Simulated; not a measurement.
## Monolayer HgBr2: surface electronic structure

Wanted: the bands by layer, the work function or ionisation potential, and valence spectra of monolayer HgBr2.

Program: an electronic-structure code. Level of theory: DFT, r2SCAN, plane-wave PAW, default files, scalar-relativistic, in the first sound run; inputs show where later runs differ. Results are calculated unless marked as measured.

Most raw output is cut from this account.

## Step 1: Set-up

The structure is orthorhombic, space group Cmc2_1 (No. 36). Conventional cell: a = 4.628 Å, b = 6.802 Å, c = 12.476 Å, α = 90.00°, β = 90.00°, γ = 90.00°. Nearest to Hg lie 2 Br at 2.44 Å. Nearest to Br lie 1 Hg at 2.44 Å. Nearest to Br lie 1 Hg at 2.44 Å. Farther neighbours and most contacts between anions are not listed.

As a file:

```cif
data_structure
_symmetry_space_group_name_H-M 'P 1'
_symmetry_Int_Tables_number 1
_cell_length_a 4.1136
_cell_length_b 4.1136
_cell_length_c 12.4760
_cell_angle_alpha 90.000
_cell_angle_beta 90.000
_cell_angle_gamma 111.538
_cell_volume 196.37
loop_
_atom_site_label
_atom_site_type_symbol
_atom_site_fract_x
_atom_site_fract_y
_atom_site_fract_z
_atom_site_occupancy
Hg1 Hg 0.83130 0.16870 0.00410 1
Hg2 Hg 0.16870 0.83130 0.50410 1
Br3 Br 0.43630 0.56370 0.37330 1
Br4 Br 0.56370 0.43630 0.87330 1
Br5 Br 0.09940 0.90060 0.13460 1
Br6 Br 0.90060 0.09940 0.63460 1
```

## Step 2: The crystal that the slab is cut from

The crystal itself, as given and without relaxation, is the reference for what the surface changes.

Input file input.yaml:

```yaml
crystal:
  lattice:
    - [2.314, -3.401, 0.0]
    - [2.314, 3.401, 0.0]
    - [0.0, 0.0, 12.476]
  atoms:
    - { symbol: Hg, position: [0.8313, 0.1687, 0.0041] }
    - { symbol: Hg, position: [0.1687, 0.8313, 0.5041] }
    - { symbol: Br, position: [0.4363, 0.5637, 0.3733] }
    - { symbol: Br, position: [0.5637, 0.4363, 0.8733] }
    - { symbol: Br, position: [0.0994, 0.9006, 0.1346] }
    - { symbol: Br, position: [0.9006, 0.0994, 0.6346] }
kpoints:
  mp_grid: { grid: [8, 8, 4] }
scf:
  occupations: { method: fermi_dirac, width: 0.02 }
  n_extra_bands: 12
hamiltonian:
  xc: r2scan
  pseudopotentials: { kind: paw }
output:
  forces: true
  stress: true
  efg: { contact_densities: true }
  dos:
    projected: true
    de: 0.05
    e_range: [-30, 12]
    nscf_kmesh: { grid: [10, 10, 4] }
```

Run with:

```bash
dft run input.yaml --threads 2 --pin off --max-ram 4096MiB --backend cpu --events-out ev --progress --plain --runs-dir out
```

The job ended after 1.9 min (2 threads of Arm Neoverse V1, shared host; peak memory 1.1 GiB; 3.8 min of CPU time).

Numbers from this step:

```
free energy                                    : -38830.4581 eV
Fermi energy                                   : 4.654 eV
symmetry operations                            : 4
pressure                                       : 1.442 GPa
gap on the k-mesh                              : 2.978 eV
zero of energy                                 : valence-band maximum
share of occupied states in no projected shell : 0.0064 of the occupied states in the window
```

Maxima picked by a test of local sharpness, so broad peaks and shoulders can be missing; peaks within 0.45 eV of a curve's cut are left out. Valence peaks, by row:

```
photon energy (eV)  binding energy (eV)  height (% of the maximum within 13 eV)  main shell  its share (%)
                60                5.281                                     100       Hg 5d          99.88
                60                3.431                                   11.04       Hg 5d           93.4
                60               0.1808                                   8.278       Hg 5d          77.82
              1487                13.98                                    18.5       Br 4s           92.9
              1487                5.631                                   94.18       Hg 5d           97.4
              1487                5.281                                     100       Hg 5d          98.51
              1487                3.381                                   21.71       Hg 5d          46.48
              1487                1.881                                   19.69       Br 4p          88.34
              1487               0.6308                                   37.28       Br 4p          87.24
              1487               0.1808                                   34.63       Br 4p          80.61
              5950                13.98                                   28.08       Br 4s          94.65
              5950                5.281                                     100       Hg 5d          98.75
              5950                3.381                                   22.56       Hg 5d          44.84
              5950                1.881                                    12.9       Br 4p          80.01
              5950               0.6308                                   24.28       Br 4p          79.48
              5950               0.1808                                   23.73       Br 4p          69.82
```

The spectra weight each projected shell by its atomic cross section (Dirac–Hartree–Slater) and angular factor, for linear light with the analyser at 0° from the polarisation. Broadening, on top of any smearing of the DOS itself: a Gaussian of 0.2 eV and a Lorentzian of 0.05 eV plus 0.08 times the binding energy (full widths), Fermi edge at 20 K. Curves are cut 10 eV under the photon energy, above any shell that the free atom's threshold puts out of reach, or at the lower edge of the window: 15.9 eV at 60 eV, 15.9 eV at 1486.7 eV and 15.9 eV at 5950 eV. Dipole terms alone, which is rough above 3 keV; no background, satellites or final-state effects.

How the area divides among the shells (%):

```
shell  60 eV  1486.7 eV  5950 eV
Hg 6s    0.0        0.9      2.2
Hg 5d   94.3       61.4     61.9
Br 4s    3.3       13.9     21.6
Br 4p    2.3       23.8     14.2
```

Cross sections used, in Mb an electron:

```
shell  60 eV  1486.7 eV  5950 eV
Hg 6s  0.013     3.3e-4   3.1e-5
Hg 5d    1.6     0.0028   1.1e-4
Br 4s  0.093     0.0013   7.8e-5
Br 4p  0.057     8.7e-4   2.4e-5
```

## Step 3: Relaxation

System of this step: HgBr2. The cell holds 3 atoms: 2 Br and 1 Hg. Its edges and angles: a = 4.114 Å, b = 4.114 Å, c = 18.260 Å, α = 90.0°, β = 90.0°, γ = 68.5°. It derives from HgBr2. How the cell was made: sheets cut from a layered crystal; 1 sheet. Regions: L1, 1 atom (1 Br); L2, 1 atom (1 Hg); L3, 1 atom (1 Br). Vacuum lies along c.

Levels and vacuum steps follow bond lengths, so the atoms are relaxed first. A dispersion term is on.

Input file input.yaml:

```yaml
crystal:
  lattice:
    - [4.113562568, 0.0, 0.0]
    - [1.510176373, 3.826325172, 0.0]
    - [0.0, 0.0, 18.2599788]
  atoms:
    - { symbol: Br, position: [0.4363, 0.4363, 0.589265679] }
    - { symbol: Hg, position: [0.1687, 0.1687, 0.499897514] }
    - { symbol: Br, position: [0.9006, 0.9006, 0.410734321] }
kpoints:
  mp_grid: { grid: [6, 6, 1] }
scf:
  occupations: { method: fermi_dirac, width: 0.02 }
  n_extra_bands: 8
hamiltonian:
  xc: r2scan
  pseudopotentials: { kind: paw }
  dispersion: d3bj
output:
  forces: true
  write_potential: true
  volumetric_format: []
relax:
  f_tol: 0.03
  max_steps: 45
```

Wall time 45 s (2 threads); peak memory 1 GiB.

Relaxation path:

```
step  energy less that of the first step (eV)  largest force component (eV/Å)
   1                                   0.0000                          0.2354
   2                                  -0.0049                          0.1486
   3                                  -0.0093                          0.0257
   4                                  -0.0093                          0.0261
```

Forces are held to the 2 operations that the run works with; a distortion that breaks them can't arise in this run.

The atoms that moved most (Å):

```
atom      dx      dy      dz  length
 Br3  -0.012  -0.008  -0.027   0.030
 Br1   0.012   0.008   0.026   0.030
```

The relaxed structure:

```cif
data_structure
_symmetry_space_group_name_H-M 'P 1'
_symmetry_Int_Tables_number 1
_cell_length_a 4.1136
_cell_length_b 4.1136
_cell_length_c 18.2600
_cell_angle_alpha 90.000
_cell_angle_beta 90.000
_cell_angle_gamma 68.462
_cell_volume 287.41
loop_
_atom_site_label
_atom_site_type_symbol
_atom_site_fract_x
_atom_site_fract_y
_atom_site_fract_z
_atom_site_occupancy
Br1 Br 0.43849 0.43849 0.59066 1
Hg2 Hg 0.16856 0.16856 0.49996 1
Br3 Br 0.89855 0.89855 0.40927 1
```

This step gave:

| Quantity | Value |
| --- | --- |
| free energy | -19415.4222 eV |
| Fermi energy | -2.148 eV |
| symmetry operations | 2 |
| gap on the k-mesh | 3.295 eV |
| ionisation potential, upper face | 7.374 eV |
| upper vacuum level less the lowest empty level (Kohn–Sham affinity) | 4.080 eV |
| ionisation potential, lower face | 7.374 eV |

The relaxation ends 3.1 meV an atom lower, with a largest force component of 0.026 eV/Å.

## Step 4: Layer-resolved bands, DOS and potential

The main run: bands along the zone's path, the projected DOS and the planar potential.

Input file input.yaml:

```yaml
crystal:
  lattice:
    - [4.1135625679, 0.0, 0.0]
    - [1.510176373, 3.8263251721, 0.0]
    - [0.0, 0.0, 18.2599788]
  atoms:
    - { symbol: Br, position: [0.4384888966, 0.4384888966, 0.5906635181] }
    - { symbol: Hg, position: [0.1685626256, 0.1685626256, 0.4999603738] }
    - { symbol: Br, position: [0.8985484778, 0.8985484778, 0.4092736221] }
kpoints:
  mp_grid: { grid: [8, 8, 1] }
scf:
  occupations: { method: fermi_dirac, width: 0.02 }
  n_extra_bands: 8
hamiltonian:
  xc: r2scan
  pseudopotentials: { kind: paw }
output:
  forces: true
  write_potential: true
  volumetric_format: []
  efg: { contact_densities: true }
  dos:
    projected: true
    de: 0.05
    e_range: [-30, 12]
    method: { smearing: { sigma: 0.12, scheme: gaussian } }
  eigenstates:
    kpoints:
      - [0.5, 0.0, 0.0]
      - [0.45833333, 0.0, 0.0]
      - [0.41666667, 0.0, 0.0]
      - [0.375, 0.0, 0.0]
      - [0.33333333, 0.0, 0.0]
      - [0.29166667, 0.0, 0.0]
      # [... 40 more points ...]
      - [0.04545455, -0.04545455, 0.0]
      - [0.02272727, -0.02272727, 0.0]
    e_range: [-8.0, 6.0]
    unfold:
      supercell_matrix: [[1, 0, 0], [0, 1, 0], [0, 0, 1]]
      layers:
        axis: 3
        edges: [0.191676, 0.433025, 0.455316, 0.544684, 0.566975, 0.808324]
```

It took 47 s on 2 threads; peak memory 1 GiB.

Numbers from this step:

```
free energy                                                         : -19415.1980 eV
Fermi energy                                                        : -2.147 eV
share of occupied states in no projected shell                      : 0.0063 of the occupied states in the window
ionisation potential, upper face                                    : 7.375 eV
upper vacuum level less the lowest empty level (Kohn–Sham affinity) : 4.08 eV
ionisation potential, lower face                                    : 7.375 eV
```

A(k,E), total over k along the path and E. Zero: valence-band maximum.

Ten even steps from '_' (0.07 eV⁻¹) to '@' (3.60 eV⁻¹), each cell a mean:
```
::::::....::::..::::..__....::::::..__________________::::..
____________..::..______________________________________..::
____________________________________________________________
______________________________________________..____________
::::::::::::..__..::::::::::::......::::::::::::::::::....__
..________..::::::..________..::::....________________..::::
____________________________________________________________
____________________________________________________________
____________________________________________________________
____________________________________________________________
..............::....__________________________________....::
++++++++++**%%%%%%##++====++++++++========--------==++##%%%%
++++++**##%%******##@@@@**==------------====++**%%@@@@%%****
....::==--::::--::::::--++**++============++****++----::----
==++**==--::::::::::----::::--========++++++====----::::::::
----..________________..::----------------::......__________
::::::::::::::::::::::......::::::::::::::......::::::::::::
::::::::............::::::::::::::::::::::::::::::::........
____________________________________________________________
::::::::::..................::::::::::::::::::::::::::::::..
%%%%%%%%%%%%%%##%%%%%%@@@@@@@@@@@@@@@@@@@@@@@@@@%%%%%%%%%%##
########################****################################
```
Columns: k along the path (Å⁻¹) from 0 to 3.10 (not evenly spaced); rows upwards: E (eV) from -6.05 to 6.24.

A(k,E), top over k along the path and E. Zero: valence-band maximum.

Ten even steps from '0' (0.02 eV⁻¹) to '9' (1.23 eV⁻¹), each cell a mean:
```
111112111210011111000000000221
000000111000000000000000000011
000000000000000000000000000000
000000000000000000000000000000
111211000122221111122211121100
000001121100001111100000000112
000000000000000000000000000000
000000000000000000000000000000
000000000000000000000000000000
000000000000000000000000000000
111111221100000000000000000112
555556899854444444433333345789
555678766899543333334456899876
112432222223565444334566533222
345432212233223444444443332221
321000000001233333333211000000
111111111111111111111111111111
111100000011111111111111110000
000000000000000000000000000000
000000000000000000000000000000
000000000000000000000000000000
000000000000001111110000000000
```
Columns: k along the path (Å⁻¹) from 0 to 3.10 (not evenly spaced); rows upwards: E (eV) from -6.05 to 6.24.

A(k,E), middle over k along the path and E. Zero: valence-band maximum.

Ten even steps from '0' (0.02 eV⁻¹) to '9' (3.16 eV⁻¹), each cell a mean:
```
111000000000000000000000000000
000000000000000000000000000000
000000000000000000000000000000
000000000000000000000000000000
111110000011110000011111111000
000000010000000000000000000001
000000000000000000000000000000
000000000000000000000000000000
000000000000000000000000000000
000000000000000000000000000000
000000000000000000000000000000
110001111100011111110000000111
000011000111100000000011111100
000000000000111000001111100000
111000000000000000111110000000
000000000000000000000000000000
111111111110001111111000111111
111110000111111111111111111000
000000000000000000000000000000
222222222111112222222222222222
888888888899999999999999888888
666677777766666666666666677777
```
Columns: k along the path (Å⁻¹) from 0 to 3.10 (not evenly spaced); rows upwards: E (eV) from -6.05 to 6.24.

Peaks of A(k,E) at the labelled points: for each region the eleven nearest the zero at most, each over 6 % of that point's highest, and the highest may be left out; weight and spread sum the levels within three half widths or 0.3 eV, so near peaks share levels. Peaks of the spectral function, the first 40 of 93 rows:

```
point  weight on  E (eV)  A (1/eV)  weight near the peak  rms spread of levels (eV)
    S      total   -5.57     3.158                     4                      0.266
    S      total   -5.15     3.752                     3                      0.189
    S      total   -3.27     1.787                     1                          0
    S      total   -2.31     2.087                     2                      0.196
    S      total   -1.95      2.08                     2                      0.196
    S      total   -0.55     3.047                     3                      0.239
    S      total   -0.11     2.159                     3                      0.239
    S      total    3.61     1.626                     1                          0
    S      total    6.03     1.639                     1                          0
    S        top   -5.59      0.11                 0.084                      0.232
    S        top   -3.27     0.317                 0.171                          0
    S        top   -2.31     0.675                 0.642                      0.196
    S        top   -1.95     0.634                 0.642                      0.196
    S        top   -0.57     1.025                 1.039                      0.244
    S        top   -0.11      0.76                 1.039                      0.244
    S        top    3.61     0.392                 0.241                          0
    S        top    6.03     0.311                 0.188                          0
    S     middle   -5.59     2.649                 3.525                      0.267
    S     middle   -5.15     3.356                 2.639                      0.185
    S     middle   -3.27      0.89                 0.509                          0
    S     middle   -2.31     0.381                 0.365                      0.193
    S     middle   -1.95     0.448                 0.365                      0.193
    S     middle   -0.51     0.499                  0.46                      0.226
    S     middle   -0.11     0.355                  0.46                      0.226
    S     middle    3.61     0.588                 0.362                          0
    S     middle    6.03      0.74                 0.454                          0
    Γ      total   -5.71     3.809                     5                      0.401
    Γ      total   -5.21     3.587                     4                       0.26
    Γ      total   -3.17     1.707                     1                          0
    Γ      total   -1.55      1.82                     1                          0
    Γ      total   -0.47      3.93                     4                      0.221
    Γ      total    3.29     1.641                     1                          0
    Γ      total    5.65     1.678                     1                          0
    Γ        top   -5.73     0.105                 0.151                      0.368
    Γ        top   -3.17     0.294                 0.171                          0
    Γ        top   -1.55     0.589                 0.325                          0
    Γ        top   -0.47     1.462                 1.467                      0.216
    Γ        top    3.29     0.398                 0.242                          0
    Γ        top    5.65     0.466                 0.281                          0
    Γ     middle   -5.71     3.306                  4.31                       0.39
```

The DOS has structure finer than the step of the table below, so its rows give means over 1 eV, whole bins alone (the curve runs from -16.0 to 9.37 eV). Peaks (eV: height): total -13.7: 8.84, -5.6: 13.4, -5.2: 15.7, -0.5: 11.8; Br 4p -3.3: 3.49, -1.9: 4.79, -0.5: 11.3, 3.7: 2.36; Hg 5d -6.2: 5.38, -5.6: 12.6, -5.2: 15.4; Hg 6s -14.0: 0.379, -3.3: 3.10, 3.7: 2.62; Br 4s -13.7: 8.70.

* holds the states left over by the projection beside any projected weight of its own. The DOS by E, zero at the valence-band maximum; means over each step; values in states/eV/cell:

```
E (eV)    total    Br 4p    Hg 5d    Hg 6s    Br 4s   Hg 6p*
   -15   7.1e-4        0   2.2e-5   9.1e-5   5.9e-4        0
   -14     3.98   0.0171    0.104    0.137     3.71  0.00161
   -13   0.0177   6.8e-5   8.6e-5   2.4e-5   0.0175   1.4e-5
   -12        0        0        0        0        0        0
   -11        0        0        0        0        0        0
   -10        0        0        0        0        0        0
    -9        0        0        0        0        0        0
    -8        0        0        0        0        0        0
    -7  0.00743  0.00135  0.00565   2.8e-5   3.8e-4   3.7e-5
    -6     5.30    0.567     4.57   0.0335    0.120   0.0150
    -5     4.69   0.0827     4.59  0.00319  0.00900  0.00265
    -4    0.100   0.0437   0.0148   0.0394  0.00200   4.4e-4
    -3     1.99    0.914    0.275    0.735   0.0508   0.0110
    -2     3.14     3.00   0.0403  0.00479  0.00805   0.0890
    -1     3.91     3.72    0.144  0.00936  0.00198   0.0436
     0     2.86     2.63    0.181   0.0391  0.00124   0.0124
     1        0        0        0        0        0        0
     2        0        0        0        0        0        0
     3    0.239    0.101  0.00777    0.112   0.0101  0.00782
     4     1.76    0.760   0.0499    0.841   0.0547   0.0556
     5  0.00264        0        0        0        0  0.00264
     6     1.09   0.0148   2.7e-4  0.00263   6.0e-4     1.08
     7     2.33   0.0417   8.2e-4  0.00505   7.4e-4     2.28
     8     2.54   0.0193   5.1e-4  0.00128   2.3e-4     2.52
```

(Continued in part 2 of 3.)

[Logs are printed without paths, hosts, clocks, repeated set-up lines and the standing remarks that a program may print on its own settings, such as how far it seeks lower states.]

[Hosts, paths, dates, database ids (printed as entryN), source tags and the programs' standing remarks are cut or masked in the printed files.]

[Maps of the electrostatic potential energy from the program leave out the sawtooth potential of an applied field or a dipole correction, so their vacuum need not be flat; work functions include it.]
